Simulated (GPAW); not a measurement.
# Ag: optical spectrum from first principles

Aim: the dielectric function of Ag, and the optical constants that follow from it.

Program: GPAW 26.7.0. Level of theory: DFT, LDA, plane-wave PAW (GPAW data sets), scalar-relativistic, RPA, optical limit. Results are calculated unless marked as measured.

### Step 1. Set-up

It takes space group Fm-3m (No. 225, cubic). The conventional cell has a = 4.085 Å, b = 4.085 Å, c = 4.085 Å, α = 90.00°, β = 90.00°, γ = 90.00°. Nearest to Ag lie 12 Ag at 2.89 Å.

Coordinates:

```xyz
1
Lattice="0.0000 2.0427 2.0427 2.0427 0.0000 2.0427 2.0427 2.0427 0.0000" Properties=species:S:1:pos:R:3 pbc="T T T"
Ag    0.0000    0.0000    0.0000
```

### Step 2. Bands for the response

The response needs many more empty bands than the density does.

This step: DFT, LDA, plane-wave PAW (GPAW data sets), scalar-relativistic, bands at fixed density (GPAW 26.7.0).

nscf.py

```python
from ase.dft.bandgap import bandgap
from gpaw import GPAW, FermiDirac

calc = GPAW('gs.gpw').fixed_density(kpts={'size': (15, 15, 15), 'gamma': True}, nbands=26, convergence={'bands': 20},
                                    occupations=FermiDirac(0.05), txt='nscf.txt')
print('gap (eV)', bandgap(calc, output=None)[0])
print('direct gap (eV)', bandgap(calc, direct=True, output=None)[0])
print('top band over the Fermi level (eV)', min(calc.get_eigenvalues(kpt=k)[19] for k in range(len(calc.get_ibz_k_points()))) - calc.get_fermi_level())
calc.write('full.gpw', mode='all')
```

On the command line:

```
$ OMP_NUM_THREADS=1 python nscf.py
```

Numbers of over 12 decimals in the logs are rounded to 6 here.

Output:

```text
Diagonalizing LCAO Hamiltonian
Converting LCAO to pw mode
convergence criteria:
- Maximum integral of absolute [eigenst]ate change: 4e-08 eV^2 / valence electron
maximum number of iterations: 150

SCF iterations
|iter     |      energy | eigst |  dens |
|iter:   1||             | +2.98 |       |
|iter:   2||             | +0.79 |       |
|iter:   3||             | -1.63 |       |
|iter:   4||             | -3.28 |       |
|iter:   5||             | -4.72 |       |
|iter:   6||             | -6.53 |       |
|iter:   7||             | -7.36 |       |
|iter:   8||             | -7.89c|       |
SCF steps: 8
  __  _  _
 | _ |_)|_||  |
 |__||  | ||/\| - 26.7.0

Versions:
  Python: 3.12.14
  ASE:    3.29.0
  Numpy:  2.5.5
  Scipy:  1.18.1
  Libxc:  7.0.0

Input parameters:
  mode=PW(ecut=500.0),
  convergence={'bands': 20},
  gpts=array([15, 15, 15]),
  kpts=MonkhorstPack(size=(15, 15, 15), gamma=True),
  maxiter=150,
  nbands=26,
  occupations=Occupations(name='fermi-dirac', width=0.05, fixmagmom=False),
  parallel={},
  xc=XC(name='LDA')

--- standard output ---
gap (eV) 0.0
direct gap (eV) 0.0
top band over the Fermi level (eV) 29.999373
```

The job ended after 19 s (1 thread of Arm Neoverse V1, shared host; peak memory 0.16 GiB).

### Step 3. Dielectric function, RPA

Transitions between filled and empty bands, summed over the zone, give the optical response, so mesh, band count and broadening shape it.

The induced potential is part of this response.

This step: DFT, LDA, plane-wave PAW (GPAW data sets), scalar-relativistic, RPA, optical limit (GPAW 26.7.0).

df.py

```python
from gpaw.response.df import DielectricFunction

df = DielectricFunction('full.gpw', frequencies={'type': 'nonlinear', 'domega0': 0.03, 'omega2': 8},
                        ecut=50,
                        eta=0.15,
                        nbands=20,
                        rate=0.05,
                        txt='df.txt')
for direction in ['x']:
    df.get_dielectric_function(xc='RPA', direction=direction, filename=f'df_{direction}.csv')
```

On the command line:

```
$ OMP_NUM_THREADS=1 python df.py
```

Output:

```text
Using integrator: PointIntegrator
NonLinearFrequencyDescriptor(from 0.000 to 98.221 eV, 539 points)
Nonperiodic BCs:  [False False False]
Using integrator: PointIntegrator
NonLinearFrequencyDescriptor(from 0.000 to 98.221 eV, 539 points)
Nonperiodic BCs:  [False False False]
Using integrator: PointIntegrator

Calculating chi0 body with:
    Ground state adapter containing:
    Number of spins: 1
    Number of kpoints: 3375
    Number of irreducible kpoints: 120
    Number of completely occupied states: 8
    Number of partially occupied states: 9

    Linear response parametrization:
    q_c: [0.0, 0.0, 0.0]
    Number of frequency points: 539
    Planewave cutoff: 50.0
    Number of bands: 20
    Number of planewaves: 15
    Broadening (eta): 0.15

Integrating chi0 body.

Symmetries of q_c:
    Direct symmetries (Uq -> q): 48
    Indirect symmetries (TUq -> q): 0
In total 48 allowed symmetries.

120 groups of equivalent kpoints. 96.444444% reduction.

Integral kind: spectral function

Calculating chi0 optical extensions with:
    Ground state adapter containing:
    Number of spins: 1
    Number of kpoints: 3375
    Number of irreducible kpoints: 120
    Number of completely occupied states: 8
    Number of partially occupied states: 9

    Linear response parametrization:
    Number of frequency points: 539
    Planewave cutoff: 50.0
    Number of bands: 20
    Number of planewaves: 15
    Broadening (eta): 0.15
Integrating chi0 head and wings.

Symmetries of q_c:
    Direct symmetries (Uq -> q): 48
    Indirect symmetries (TUq -> q): 0
In total 48 allowed symmetries.

120 groups of equivalent kpoints. 96.444444% reduction.

Integral kind: spectral function wings

Calculating drude chi0 with:
    Number of frequency points:539
    Plasma frequency decay rate: 0.05 eV

    Ground state adapter containing:
    Number of spins: 1
    Number of kpoints: 3375
    Number of irreducible kpoints: 120
    Number of completely occupied states: 8
    Number of partially occupied states: 9

Symmetries of q_c:
    Direct symmetries (Uq -> q): 48
    Indirect symmetries (TUq -> q): 0
In total 48 allowed symmetries.

120 groups of equivalent kpoints. 96.444444% reduction.

Integral kind: intraband
Plasma frequency:
[[12.45+0.j  0.  +0.j  0.  +0.j]
 [ 0.  +0.j 12.45+0.j  0.  -0.j]
 [ 0.  +0.j  0.  -0.j 12.45+0.j]]
```

The job ended after 5.5 s (1 thread; peak memory 0.19 GiB).

Some rows of df_x.csv (energy; Re and Im without local fields; Re and Im with them):

```text
0.000000, 62036.088024, 0.000000, 62036.045472, 0.000000
0.460735, -700.758925, 154.911560, -700.801547, 154.911515
0.943989, -167.992856, 18.375085, -168.035708, 18.374985
1.451455, -68.574886, 5.137342, -68.618193, 5.137166
1.984998, -34.132087, 2.124378, -34.176242, 2.124047
2.546682, -17.936213, 1.271058, -17.982347, 1.270057
3.138794, -7.855152, 2.579979, -7.901280, 2.563807
3.763875, -7.908711, 8.862459, -7.962026, 8.948051
4.424758, -5.446377, 5.251650, -5.493440, 5.239876
5.124608, -4.491337, 3.958626, -4.537975, 3.980480
5.866977, -3.112532, 2.335256, -3.143929, 2.315273
6.655862, -1.903163, 2.098889, -1.944439, 2.097057
7.495775, -1.326058, 1.917849, -1.355564, 1.920856
8.391833, -0.600406, 2.103150, -0.656019, 2.118781
9.349861, -0.294096, 1.563973, -0.382279, 1.573250
10.376517, -0.028331, 1.690585, -0.120415, 1.678372
11.479449, -0.085759, 1.623744, -0.186425, 1.571652
12.667487, 0.223992, 1.642793, 0.154292, 1.566648
13.950874, -0.050461, 1.717309, -0.076540, 1.622391
```

Sum at mesh points, not converged in k. Im ε, E ∥ x against photon energy; read off at these points:

| photon energy (eV) | Im ε, E ∥ x |
| --- | --- |
| 0.5 | 122 |
| 1.0 | 15.5 |
| 1.5 | 4.67 |
| 2.0 | 2.08 |
| 2.5 | 1.30 |
| 3.0 | 1.75 |
| 3.5 | 5.38 |
| 4.0 | 4.77 |
| 4.5 | 4.91 |
| 5.0 | 4.08 |
| 5.5 | 3.57 |
| 6.0 | 2.71 |
| 6.5 | 1.93 |
| 7.0 | 2.01 |
| 7.5 | 1.92 |
| 8.0 | 1.49 |
| 8.5 | 2.06 |
| 9.0 | 1.68 |
| 9.5 | 1.66 |
| 10.0 | 1.64 |
| 10.5 | 1.69 |
| 11.0 | 1.47 |
| 11.5 | 1.54 |
| 12.0 | 1.29 |
| 12.5 | 1.64 |
| 13.0 | 1.50 |
| 13.5 | 1.66 |

Values under 1 per cm are given as 1; sum at mesh points, not converged in k. Absorption coefficient, E ∥ x against photon energy:

| photon energy (eV) | absorption coefficient, E ∥ x (1/cm) |
| --- | --- |
| 0.492 | 1.2e6 |
| 1.010 | 1.2e6 |
| 1.486 | 1.2e6 |
| 1.985 | 1.2e6 |
| 2.508 | 1.1e6 |
| 3.018 | 9.5e5 |
| 3.510 | 8.1e5 |
| 3.980 | 1.2e6 |
| 4.516 | 1.2e6 |
| 4.981 | 1.1e6 |
| 5.515 | 1.2e6 |
| 6.021 | 1.1e6 |
| 6.494 | 1.1e6 |
| 6.985 | 1.1e6 |
| 7.496 | 1.0e6 |
| 8.026 | 9.2e5 |
| 8.516 | 1.1e6 |
| 9.023 | 1.0e6 |
| 9.483 | 9.5e5 |
| 10.026 | 1.0e6 |
| 10.519 | 1.0e6 |
| 11.029 | 9.7e5 |
| 11.479 | 1.1e6 |
| 12.023 | 8.7e5 |
| 12.504 | 1.1e6 |
| 13.000 | 1.0e6 |
| 13.512 | 1.2e6 |

The loss function −Im 1/ε at q → 0, E ∥ x has structure finer than the step of the table below, so its rows give means over 0.25 eV, whole bins alone (the curve runs from 0.305 to 14.0 eV). Peaks (eV: height): 8.147: 0.546, 10.881: 0.698, 11.866: 0.787, 12.916: 0.664.

Sum at mesh points, not converged in k. Loss function −Im 1/ε at q → 0, E ∥ x against energy loss; means over each step:

| energy loss (eV) | loss function −Im 1/ε at q → 0, E ∥ x |
| --- | --- |
| 0.50 | 3.3e-4 |
| 0.75 | 5.0e-4 |
| 1.00 | 6.9e-4 |
| 1.25 | 9.0e-4 |
| 1.50 | 0.00114 |
| 1.75 | 0.00144 |
| 2.00 | 0.00185 |
| 2.25 | 0.00248 |
| 2.50 | 0.00364 |
| 2.75 | 0.00665 |
| 3.00 | 0.0192 |
| 3.25 | 0.0574 |
| 3.50 | 0.111 |
| 3.75 | 0.0691 |
| 4.00 | 0.0591 |
| 4.25 | 0.0883 |
| 4.50 | 0.0867 |
| 4.75 | 0.0972 |
| 5.00 | 0.115 |
| 5.25 | 0.116 |
| 5.50 | 0.118 |
| 5.75 | 0.123 |
| 6.00 | 0.168 |
| 6.25 | 0.158 |
| 6.50 | 0.211 |
| 6.75 | 0.251 |
| 7.00 | 0.244 |
| 7.25 | 0.314 |
| 7.50 | 0.342 |
| 7.75 | 0.359 |
| 8.00 | 0.485 |
| 8.25 | 0.492 |
| 8.50 | 0.426 |
| 8.75 | 0.456 |
| 9.00 | 0.501 |
| 9.25 | 0.576 |
| 9.50 | 0.582 |
| 9.75 | 0.532 |
| 10.00 | 0.571 |
| 10.25 | 0.638 |
| 10.50 | 0.587 |
| 10.75 | 0.640 |
| 11.00 | 0.682 |
| 11.25 | 0.632 |
| 11.50 | 0.652 |
| 11.75 | 0.769 |
| 12.00 | 0.726 |
| 12.25 | 0.585 |
| 12.50 | 0.606 |
| 12.75 | 0.637 |
| 13.00 | 0.640 |
| 13.25 | 0.577 |
| 13.50 | 0.597 |
| 13.75 | 0.614 |

Sum at mesh points, not converged in k. Im ε, E ∥ x against photon energy; read off at these points:

| photon energy (eV) | without local fields | with local fields |
| --- | --- | --- |
| 0.5 | 122 | 122 |
| 1.0 | 15.5 | 15.5 |
| 1.5 | 4.67 | 4.67 |
| 2.0 | 2.08 | 2.08 |
| 2.5 | 1.30 | 1.30 |
| 3.0 | 1.75 | 1.75 |
| 3.5 | 5.39 | 5.38 |
| 4.0 | 4.79 | 4.77 |
| 4.5 | 4.92 | 4.91 |
| 5.0 | 4.08 | 4.08 |
| 5.5 | 3.59 | 3.57 |
| 6.0 | 2.72 | 2.71 |
| 6.5 | 1.93 | 1.93 |
| 7.0 | 2.02 | 2.01 |
| 7.5 | 1.92 | 1.92 |
| 8.0 | 1.48 | 1.49 |
| 8.5 | 2.05 | 2.06 |
| 9.0 | 1.67 | 1.68 |
| 9.5 | 1.67 | 1.66 |
| 10.0 | 1.66 | 1.64 |
| 10.5 | 1.71 | 1.69 |
| 11.0 | 1.51 | 1.47 |
| 11.5 | 1.59 | 1.54 |
| 12.0 | 1.37 | 1.29 |
| 12.5 | 1.72 | 1.64 |
| 13.0 | 1.58 | 1.50 |
| 13.5 | 1.77 | 1.66 |

Sum at mesh points, not converged in k. The reflectivity at normal incidence, E ∥ x by photon energy; read off at these points:

photon energy (eV), reflectivity at normal incidence, E ∥ x (%) and a bar from the least value:
```
    0.500       98.4 ##############################
    0.750       98.4 ##############################
    1.000       98.3 ##############################
    1.250       98.3 ##############################
    1.500       98.2 ##############################
    1.750       98.1 ##############################
    2.000       97.9 ##############################
    2.250       97.7 ##############################
    2.500       97.1 ##############################
    2.750       95.6 #############################
    3.000       90.4 ###########################
    3.250       76.1 ######################
    3.500       52.9 ##############
    3.750       62.9 ##################
    4.000       72.3 #####################
    4.250       63.4 ##################
    4.500       63.9 ##################
    4.654       66.1 ###################
    4.750       64.1 ##################
    5.000       58.4 ################
    5.250       60.8 #################
    5.500       60.0 #################
    5.715       65.4 ##################
    5.750       64.8 ##################
    6.000       54.2 ###############
    6.250       59.2 ################
    6.334       60.0 #################
    6.500       54.7 ###############
    6.750       46.4 ############
    7.000       51.0 #############
    7.041       51.3 ##############
    7.250       44.4 ###########
    7.500       40.7 ##########
    7.750       42.7 ##########
    8.000       35.7 ########
    8.250       26.6 #####
    8.500       31.6 #######
    8.750       31.3 #######
    9.000       31.3 #######
    9.250       27.3 #####
    9.500       23.1 ####
    9.750       23.9 ####
   10.000       26.6 #####
   10.250       20.6 ###
   10.500       22.0 ###
   10.750       22.9 ####
   11.000       18.8 ##
   11.250       17.7 ##
   11.500       21.4 ###
   11.750       17.5 ##
   12.000       12.7 
   12.250       14.0 
   12.500       17.1 ##
   12.750       16.3 #
   13.000       14.5 #
   13.250       15.8 #
   13.500       18.2 ##
   13.750       18.1 ##
```

Optical constants at common wavelengths, from n + ik = √ε:

| wavelength (nm) | n | k | R (%) | 1/α |
| --- | --- | --- | --- | --- |
| 1550 | 0.98 | 15.369 | 98.4 | 8.0 nm |
| 633 | 0.19 | 5.941 | 98.0 | 8.5 nm |
| 532 | 0.15 | 4.798 | 97.5 | 8.8 nm |
| 450 | 0.17 | 3.742 | 95.6 | 9.6 nm |
| 365 | 0.83 | 2.386 | 63.4 | 12 nm |
| 308 | 0.79 | 2.861 | 72.3 | 8.6 nm |
| 248 | 0.91 | 2.253 | 58.4 | 8.8 nm |

In reflection the computed colour is near white: x = 0.315, y = 0.332, luminous reflectivity 98 %.

### Step 4. Summary of results

At this level (LDA, RPA) Ag is a metal. The mesh is too coarse to trust the carriers' weight, the reflectivity or the colour to better than tens of per cent. In reflection the computed colour is near white: x = 0.315, y = 0.332, luminous reflectivity 98 %. The carriers' damping of 0.05 eV is typed, not computed; it shapes the response at the lowest energies. In this version of GPAW the matrix elements of the optical limit are incomplete, which can lower ε − 1 by up to a tenth where first-row anions or d states rule, and shift it by more in d metals. GPAW's carrier term has the form −ωp²/(ω + i·rate)², which damps like twice the rate and fails at low energy, so the curves leave the lowest energies out. The sum runs over mesh points 0.18 Å⁻¹ apart with no interpolation, so peaks are partly noise of the mesh, and the Drude plasma energy, a sum over the Fermi surface, isn't converged.

[Machine, clock and banner lines and Python warnings are left out of the logs.]

[Logs are printed without paths, hosts, clocks, repeated set-up lines and the standing remarks that a program may print on its own settings, such as how far it seeks lower states.]

[Hosts, paths, dates, database ids (printed as entryN), source tags and the programs' standing remarks are cut or masked in the printed files.]
